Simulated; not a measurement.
# Preparing K2SnCl6 (P2_1/c) as a host crystal, part 2 of 4

Before any defect goes in: K2SnCl6 (P2_1/c) at rest, and how it screens a charge.

Plane-wave PAW DFT, PBEsol; relaxation of the host's cell and atoms (the session's first sound run).

So far: The structure; Host cell relaxation.

### 3. Dielectric tensors of the host

The response to a uniform electric field gives the electronic dielectric tensor.

This step: plane-wave PAW DFPT, PBEsol; dielectric tensors, Born charges and zone-centre modes of the host.

The input, eps/input.yaml:

```yaml
crystal:
  lattice:
    - [7.0464847042, 0.0, 0.0148074839]
    - [0.0, 7.2767107871, 0.0]
    - [-6.9694462303, 0.0, 9.9051384095]
  atoms:
    - { symbol: K, position: [0.7330005077, 0.4385429348, 0.7491194977] }
    - { symbol: K, position: [0.2669994923, 0.5614570652, 0.2508805023] }
    - { symbol: K, position: [0.7330005077, 0.0614570652, 0.2491194977] }
    - { symbol: K, position: [0.2669994923, 0.9385429348, 0.7508805023] }
    - { symbol: Sn, position: [0.0, 0.5, 0.5] }
    - { symbol: Sn, position: [0.0, 0.0, 0.0] }
    - { symbol: Cl, position: [0.7755911561, 0.7228845462, 0.9686994153] }
    - { symbol: Cl, position: [0.6836902429, 0.1931541334, 0.9641590702] }
    - { symbol: Cl, position: [0.7755911561, 0.7771154538, 0.4686994153] }
    - { symbol: Cl, position: [0.2244088439, 0.2228845462, 0.5313005847] }
    - { symbol: Cl, position: [0.6836902429, 0.3068458666, 0.4641590702] }
    - { symbol: Cl, position: [0.3163097571, 0.6931541334, 0.5358409298] }
    - { symbol: Cl, position: [0.825667566, 0.0074720635, 0.7580708626] }
    - { symbol: Cl, position: [0.3163097571, 0.8068458666, 0.0358409298] }
    - { symbol: Cl, position: [0.174332434, 0.9925279365, 0.2419291374] }
    - { symbol: Cl, position: [0.2244088439, 0.2771154538, 0.0313005847] }
    - { symbol: Cl, position: [0.174332434, 0.5074720635, 0.7419291374] }
    - { symbol: Cl, position: [0.825667566, 0.4925279365, 0.2580708626] }
basis:
  ecutwfc: 420
hamiltonian:
  xc: pbesol
kpoints:
  mp_grid: { grid: [4, 4, 3] }
scf:
  occupations: { method: fixed }
  max_iter: 100
phonons:
  method: dfpt
  dielectric: true
  rigid_motions: translations
```

On the command line:

```
$ dft run input.yaml --threads 4 --pin off --max-ram 7536MiB --backend cpu --events-out ev --progress --plain --runs-dir out
```

Numbers of over 12 decimals in the logs are rounded to 6 here.

The program printed:

```text
[...]
Crystal: 18 atoms, lattice volume = 508.639 Å³
Basis set: ecut = 420 eV, 9961 PW (Γ), exchange–correlation on 96×100×180 points (8 copies of the dense FFT grid, shifted against one another)
Bands: 92, of which v1, the nominal top of the filled ones, is band 74 counted from 1 (73 counted from 0)
Symmetry: 4 space group operations
k-points: 26 of 48 (irreducible under 1 space group operation, time reversal used)
[...]
SCF iter   1: F=—  HF=-30719.864417 eV  |F-HF|=—  |Δ(HF+E_count)|=         —  Δρ=3.89e-3  dr2=1.13e-1  ethr=1.77e-3  ⟨swp⟩=4.8  Hψ=8661  notcnv=0  defer=416
[...]
SCF iter   9: F=-30719.832390 eV  HF=-30719.832390 eV  |F-HF|=9.46e-11  |Δ(HF+E_count)|=  5.82e-10  Δρ=1.08e-7  dr2=8.48e-11  ethr=1.00e-12  ⟨swp⟩=21.7  Hψ=22354  notcnv=0
SCF 1 converged in 9 iterations: F = -30719.832390 eV  dr2 = 8.48e-11
[...]
NSCF: frozen V_eff on 6 k-points
[...]
DFPT response loops at Γ: preconditioner auto → Resta (q_TF=auto, 2.221 Å⁻¹)  ε∞=4.6 (no band partly filled); β = 1.00, the filter's whole step (`scf.mixing.beta` (0.50) is not read by the response loops at its default; [...]
── the response to a field inside a basis, on 4×4×4 k-points: an SCF that follows is theirs, and a resumed run solves both again ──
Bands: 75, of which v1, the nominal top of the filled ones, is band 74 counted from 1 (73 counted from 0)
k-points: 16 of 64
[...]
Eigensolver: Dense (16 Hₖ)
SCF iter   1: F=—  HF=-30719.624550 eV  |F-HF|=—  |Δ(HF+E_count)|=         —  Δρ=3.81e-4  dr2=2.19e-4  ethr=1.00e-1
[...]
SCF iter   5: F=-30719.624666 eV  HF=-30719.624666 eV  |F-HF|=8.22e-9  |Δ(HF+E_count)|=   1.74e-7  Δρ=1.24e-6  dr2=1.66e-8  ethr=8.76e-11
SCF 1 converged in 5 iterations: F = -30719.624666 eV  dr2 = 1.66e-8
[...]
SCF converged after 9 iterations
Free energy (F): -30719.832390 eV
[...]
Internal energy: -30719.832390 eV  (E = F + TS)
E sigma→0 (E₀):  -30719.832390 eV
Fermi energy:    1.582156 eV
[...]
--- Band table (eV; the first three rows and the last of 26) ---
[...]
[... further k-points left out ...]
--- Phonons (Γ-DFPT): 15 representative perturbations + reference, on 26 of 48 k-points (Σ response iterations 60) ---
  k mesh reduced under 1 symmetry operation, with k and −k counted as one. Each operation leaves every solved perturbation unchanged. A smaller set is not considered because the run solves the response to a homogeneous field
  ASR residual: 1.545e-4 → 0.000e0 eV/Å²; symmetrization residual: 1.843e-5 eV/Å²
  ASR residual per site (eV/Å²): 1.66e-5 1.66e-5 1.66e-5 1.66e-5 1.01e-4 1.01e-4 1.54e-4 6.36e-5 1.54e-4 1.54e-4 6.36e-5 6.36e-5 6.51e-5 6.36e-5 6.51e-5 1.54e-4 6.51e-5 6.51e-5
  Γ frequencies (cm⁻¹): 0.00 0.00 0.00 35.88 41.63 43.21 44.88 50.60 54.44 56.37 60.82 62.85 65.44 77.17 77.74 78.18 80.09 80.10 80.73 87.30 88.76 98.68 103.73 104.90 105.52 112.91 113.07 113.62 117.43 124.01 149.74 150.29 153.85 155.42 155.48 155.89 156.91 [...]
  ε∞ (high-frequency dielectric tensor):
        2.869818     0.000000     0.007078
        0.000000     2.860216     0.000000
        0.007078     0.000000     2.873196
  ε⁰ (static dielectric tensor: ions relaxed, cell fixed):
        6.177698     0.000000    -0.060742
        0.000000     5.714860    -0.000000
       -0.060742    -0.000000     6.234220
  ε⁰ − ε∞ (ionic part):
        3.307881     0.000000    -0.067820
        0.000000     2.854644    -0.000000
       -0.067820    -0.000000     3.361024
  softest optical mode at Γ: 35.88 cm⁻¹; the repairs (sum rule, projections) moved no ω² at Γ by more than (3.00 cm⁻¹)²
  Born effective charges Z* (e; rows j = field, columns β = displacement):
    site 0:
         1.23036   -0.04521    0.04817
        -0.05494    1.21128   -0.06299
        -0.01390   -0.09023    1.23662
    site 1:
         1.23036   -0.04521    0.04817
        -0.05494    1.21128   -0.06299
        -0.01390   -0.09023    1.23662
    site 2:
         1.23036    0.04521    0.04817
         0.05494    1.21128    0.06299
        -0.01390    0.09023    1.23662
    site 3:
         1.23036    0.04521    0.04817
         0.05494    1.21128    0.06299
        -0.01390    0.09023    1.23662
    site 4:
         3.41016   -0.03505    0.05145
        -0.02647    3.39135    0.02401
         0.02556    0.01361    3.36059
    site 5:
         3.41016    0.03505    0.05145
         0.02647    3.39135   -0.02401
         0.02556   -0.01361    3.36059
    site 6:
        -0.92049   -0.33646   -0.12626
        -0.29091   -1.27155   -0.12296
        -0.09676   -0.08438   -0.77048
    site 7:
        -1.21868    0.27487   -0.08498
         0.30729   -0.92898    0.08307
        -0.07323    0.06299   -0.77218
    site 8:
        -0.92049    0.33646   -0.12626
         0.29091   -1.27155    0.12296
        -0.09676    0.08438   -0.77048
    site 9:
        -0.92049    0.33646   -0.12626
         0.29091   -1.27155    0.12296
        -0.09676    0.08438   -0.77048
    site 10:
        -1.21868   -0.27487   -0.08498
[...]
site 11:
[...]
site 12:
[...]
site 13:
[...]
site 14:
[...]
site 15:
[...]
site 16:
[...]
site 17:
[...]
Z* charge neutrality: 1.357e-2 e pre-enforcement
  solved inside a basis spanned on kpoints, on 4×4×4 k-points, taken by the longest dipole's decay: ε∞ is read to err by 1.5e-2, Z* by 8.5e-2 e (field_mesh: kpoints solves on kpoints); Z* is corrected for what the basis lacks
  optical modes at Γ without the LO–TO term, one row a degenerate level:
      ω (cm⁻¹)  modes    IR ((D/Å)²/amu)
[...]
optical modes at Γ + LO–TO along q̂ = [1.0000, 0.0000, 0.0000]:
      ω (cm⁻¹)  modes    IR ((D/Å)²/amu)
[...]
optical modes at Γ + LO–TO along q̂ = [0.0000, 1.0000, 0.0000]:
      ω (cm⁻¹)  modes    IR ((D/Å)²/amu)
[...]
optical modes at Γ + LO–TO along q̂ = [0.0000, 0.0000, 1.0000]:
      ω (cm⁻¹)  modes    IR ((D/Å)²/amu)
[...]
231.35      1             0.0000
        234.00      1             0.0000
        234.18      1             0.0000
        257.24      1             0.0000
        289.57      1             0.0000
        289.60      1             7.4711
        290.84      1             8.6557
        291.18      1             0.0000
        293.53      1             0.0214
        294.15      1             1.0072
        305.64      1             0.0056
        321.98      1            10.8023
```

The job ended after 22 min (4 threads of AMD EPYC 7R32 (Zen 2), shared host; peak memory 5.9 GiB; 82 min of CPU time).

Electronic dielectric tensor:

```
2.87 0.00 0.01
0.00 2.86 0.00
0.01 0.00 2.87
```

Static dielectric tensor:

```
 6.18  0.00 -0.06
 0.00  5.71  0.00
-0.06  0.00  6.23
```

The principal values of the electronic dielectric tensor are 2.86, 2.86 and 2.88. The principal values of the static dielectric tensor are 5.71, 6.14 and 6.27.

### 4. Primitive cell on a dense mesh

A dense mesh gives the host's converged energy, against which the supercell's sampling is tested.

This step: plane-wave PAW DFT, PBEsol; single point of the host's primitive cell on a dense mesh.

dense/input.yaml, as its differences from eps/input.yaml of step 3:

```diff
@@ -26,2 +26,3 @@
   ecutwfc: 420
+  xc_grid: 2
 hamiltonian:
@@ -29,9 +30,5 @@
 kpoints:
-  mp_grid: { grid: [4, 4, 3] }
+  mp_grid: { grid: [5, 4, 3] }
 scf:
-  occupations: { method: fixed }
-  max_iter: 100
-phonons:
-  method: dfpt
-  dielectric: true
-  rigid_motions: translations
+  occupations: { method: fermi_dirac, width: 0.01 }
+  max_iter: 80
```

The program printed:

```text
[...]
Crystal: 18 atoms, lattice volume = 508.639 Å³
Basis set: ecut = 420 eV, 9961 PW (Γ), exchange–correlation on 96×100×162 points (8 copies of the dense FFT grid, shifted against one another)
Bands: 92, of which v1, the nominal top of the filled ones, is band 74 counted from 1 (73 counted from 0)
Symmetry: 4 space group operations
[...]
k-points: 24 of 60
[...]
SCF iter   1: F=—  HF=-30719.864930 eV  |F-HF|=—  |Δ(HF+E_count)|=         —  Δρ=3.89e-3  dr2=1.13e-1  ethr=1.77e-3  ⟨swp⟩=7.4  Hψ=10258  notcnv=0  defer=157
[...]
SCF iter   6: F=-30719.832394 eV  HF=-30719.832394 eV  |F-HF|=1.54e-7  |Δ(HF+E_count)|=   4.58e-6  Δρ=3.77e-6  dr2=9.57e-8  ethr=3.44e-10  ⟨swp⟩=3.0  Hψ=4754  notcnv=0
SCF 1 converged in 6 iterations: F = -30719.832394 eV  dr2 = 9.57e-8
[...]
SCF converged after 6 iterations
Free energy (F): -30719.832394 eV
[...]
Internal energy: -30719.832394 eV  (E = F + TS)
E sigma→0 (E₀):  -30719.832394 eV
Fermi energy:    3.027876 eV
[...]
```

The job ended after 11 s (4 threads; peak memory 1.8 GiB).

### 5. Self-consistent run

This step: plane-wave PAW DFT, PBEsol; single point of the defect-free supercell, a test of its k-points.

System of this step: K2SnCl6 (P2_1/c). The cell holds 54 atoms: 12 K, 6 Sn and 36 Cl. Cell: a = 15.861 Å, b = 10.129 Å, c = 12.111 Å, α = 66.5°, β = 120.6°, γ = 106.8°.

The input, pristine.sampling/input.yaml:

```yaml
crystal:
  lattice:
    - [14.0929694083, 7.2767107871, 0.0296149679]
    - [-7.0464847042, 7.2767107871, -0.0148074839]
    - [-6.9694462303, 0.0, 9.9051384095]
  atoms:
    - { symbol: K, position: [0.0571811475, 0.3813617873, 0.7491194977] }
    - { symbol: K, position: [0.3905144808, 0.048028454, 0.7491194977] }
    - { symbol: K, position: [0.7238478141, 0.7146951207, 0.7491194977] }
    - { symbol: K, position: [0.2761521859, 0.2853048793, 0.2508805023] }
    - { symbol: K, position: [0.6094855192, 0.951971546, 0.2508805023] }
    - { symbol: K, position: [0.9428188525, 0.6186382127, 0.2508805023] }
    - { symbol: K, position: [0.2648191909, 0.7966378743, 0.2491194977] }
    - { symbol: K, position: [0.5981525243, 0.4633045409, 0.2491194977] }
    - { symbol: K, position: [0.9314858576, 0.1299712076, 0.2491194977] }
    - { symbol: K, position: [0.0685141424, 0.8700287924, 0.7508805023] }
    - { symbol: K, position: [0.4018474757, 0.5366954591, 0.7508805023] }
    - { symbol: K, position: [0.7351808091, 0.2033621257, 0.7508805023] }
    - { symbol: Sn, position: [0.1666666667, 0.3333333333, 0.5] }
    - { symbol: Sn, position: [0.5, 0.0, 0.5] }
    - { symbol: Sn, position: [0.8333333333, 0.6666666667, 0.5] }
    - { symbol: Sn, position: [0.0, 0.0, 0.0] }
    - { symbol: Sn, position: [0.3333333333, 0.6666666667, 0.0] }
    - { symbol: Sn, position: [0.6666666667, 0.3333333333, 0.0] }
    - { symbol: Cl, position: [0.1661585674, 0.5567259787, 0.9686994153] }
    - { symbol: Cl, position: [0.4994919007, 0.2233926454, 0.9686994153] }
    - { symbol: Cl, position: [0.832825234, 0.8900593121, 0.9686994153] }
    - { symbol: Cl, position: [0.2922814588, 0.9008726746, 0.9641590702] }
    - { symbol: Cl, position: [0.6256147921, 0.5675393413, 0.9641590702] }
    - { symbol: Cl, position: [0.9589481254, 0.234206008, 0.9641590702] }
    - { symbol: Cl, position: [0.1842355367, 0.5928799172, 0.4686994153] }
    - { symbol: Cl, position: [0.51756887, 0.2595465839, 0.4686994153] }
    - { symbol: Cl, position: [0.8509022033, 0.9262132506, 0.4686994153] }
    - { symbol: Cl, position: [0.1490977967, 0.0737867494, 0.5313005847] }
    - { symbol: Cl, position: [0.48243113, 0.7404534161, 0.5313005847] }
    - { symbol: Cl, position: [0.8157644633, 0.4071200828, 0.5313005847] }
    - { symbol: Cl, position: [0.3301787032, 0.9766671635, 0.4641590702] }
    - { symbol: Cl, position: [0.6635120365, 0.6433338302, 0.4641590702] }
    - { symbol: Cl, position: [0.9968453699, 0.3100004968, 0.4641590702] }
    - { symbol: Cl, position: [0.0031546301, 0.6899995032, 0.5358409298] }
    - { symbol: Cl, position: [0.3364879635, 0.3566661698, 0.5358409298] }
    - { symbol: Cl, position: [0.6698212968, 0.0233328365, 0.5358409298] }
    - { symbol: Cl, position: [0.2777132098, 0.7297588537, 0.7580708626] }
    - { symbol: Cl, position: [0.6110465432, 0.3964255203, 0.7580708626] }
    - { symbol: Cl, position: [0.9443798765, 0.063092187, 0.7580708626] }
    - { symbol: Cl, position: [0.0410518746, 0.765793992, 0.0358409298] }
    - { symbol: Cl, position: [0.3743852079, 0.4324606587, 0.0358409298] }
    - { symbol: Cl, position: [0.7077185412, 0.0991273254, 0.0358409298] }
    - { symbol: Cl, position: [0.0556201235, 0.936907813, 0.2419291374] }
    - { symbol: Cl, position: [0.3889534568, 0.6035744797, 0.2419291374] }
    - { symbol: Cl, position: [0.7222867902, 0.2702411463, 0.2419291374] }
    - { symbol: Cl, position: [0.167174766, 0.1099406879, 0.0313005847] }
    - { symbol: Cl, position: [0.5005080993, 0.7766073546, 0.0313005847] }
    - { symbol: Cl, position: [0.8338414326, 0.4432740213, 0.0313005847] }
    - { symbol: Cl, position: [0.2272681659, 0.2802038976, 0.7419291374] }
    - { symbol: Cl, position: [0.5606014992, 0.9468705643, 0.7419291374] }
    - { symbol: Cl, position: [0.8939348325, 0.613537231, 0.7419291374] }
    - { symbol: Cl, position: [0.1060651675, 0.386462769, 0.2580708626] }
    - { symbol: Cl, position: [0.4393985008, 0.0531294357, 0.2580708626] }
    - { symbol: Cl, position: [0.7727318341, 0.7197961024, 0.2580708626] }
basis:
  ecutwfc: 420
  xc_grid: 2
hamiltonian:
  xc: pbesol
kpoints:
  mp_grid: { grid: [1, 1, 1], shift: [0.25, 0.25, 0.25] }
scf:
  occupations: { method: fermi_dirac, width: 0.01 }
  max_iter: 80
```

The program printed:

```text
[...]
Crystal: 54 atoms, lattice volume = 1525.918 Å³
Basis set: ecut = 420 eV, 29843 PW (Γ), exchange–correlation on 216×144×162 points (8 copies of the dense FFT grid, shifted against one another)
Bands: 276, of which v1, the nominal top of the filled ones, is band 222 counted from 1 (221 counted from 0)
Symmetry: 6 space group operations
[...]
k-points: 1
[...]
SCF iter   1: F=—  HF=-92159.604865 eV  |F-HF|=—  |Δ(HF+E_count)|=         —  Δρ=3.91e-3  dr2=3.45e-1  ethr=1.77e-3  ⟨swp⟩=8.0  Hψ=1352  notcnv=0  defer=15
[...]
SCF iter   6: F=-92159.507412 eV  HF=-92159.507411 eV  |F-HF|=4.62e-7  |Δ(HF+E_count)|=   1.47e-5  Δρ=4.38e-6  dr2=3.79e-7  ethr=2.25e-10  ⟨swp⟩=4.0  Hψ=657  notcnv=0
SCF 1 converged in 6 iterations: F = -92159.507412 eV  dr2 = 3.79e-7
[...]
SCF converged after 6 iterations
Free energy (F): -92159.507412 eV
[...]
Internal energy: -92159.507412 eV  (E = F + TS)
E sigma→0 (E₀):  -92159.507412 eV
Fermi energy:    3.147768 eV
[...]
```

Wall time 7.7 s (4 threads); peak memory 2.4 GiB.

Numbers from this step:

```yaml
energy_over_dense_mesh: -1.89e-4 eV/atom
```

[end of part 2 of 4]

[Logs are printed without paths, hosts, clocks, repeated set-up lines and the standing remarks that a program may print on its own settings, such as how far it seeks lower states.]

[Hosts, paths, dates, database ids (printed as entryN), source tags and the programs' standing remarks are cut or masked in the printed files.]

[Runs of the host that timed out are not shown.]

[For some hosts the program warned that the k-mesh of the response run may be too coarse for force constants and the static dielectric constant; such warnings are not always shown.]
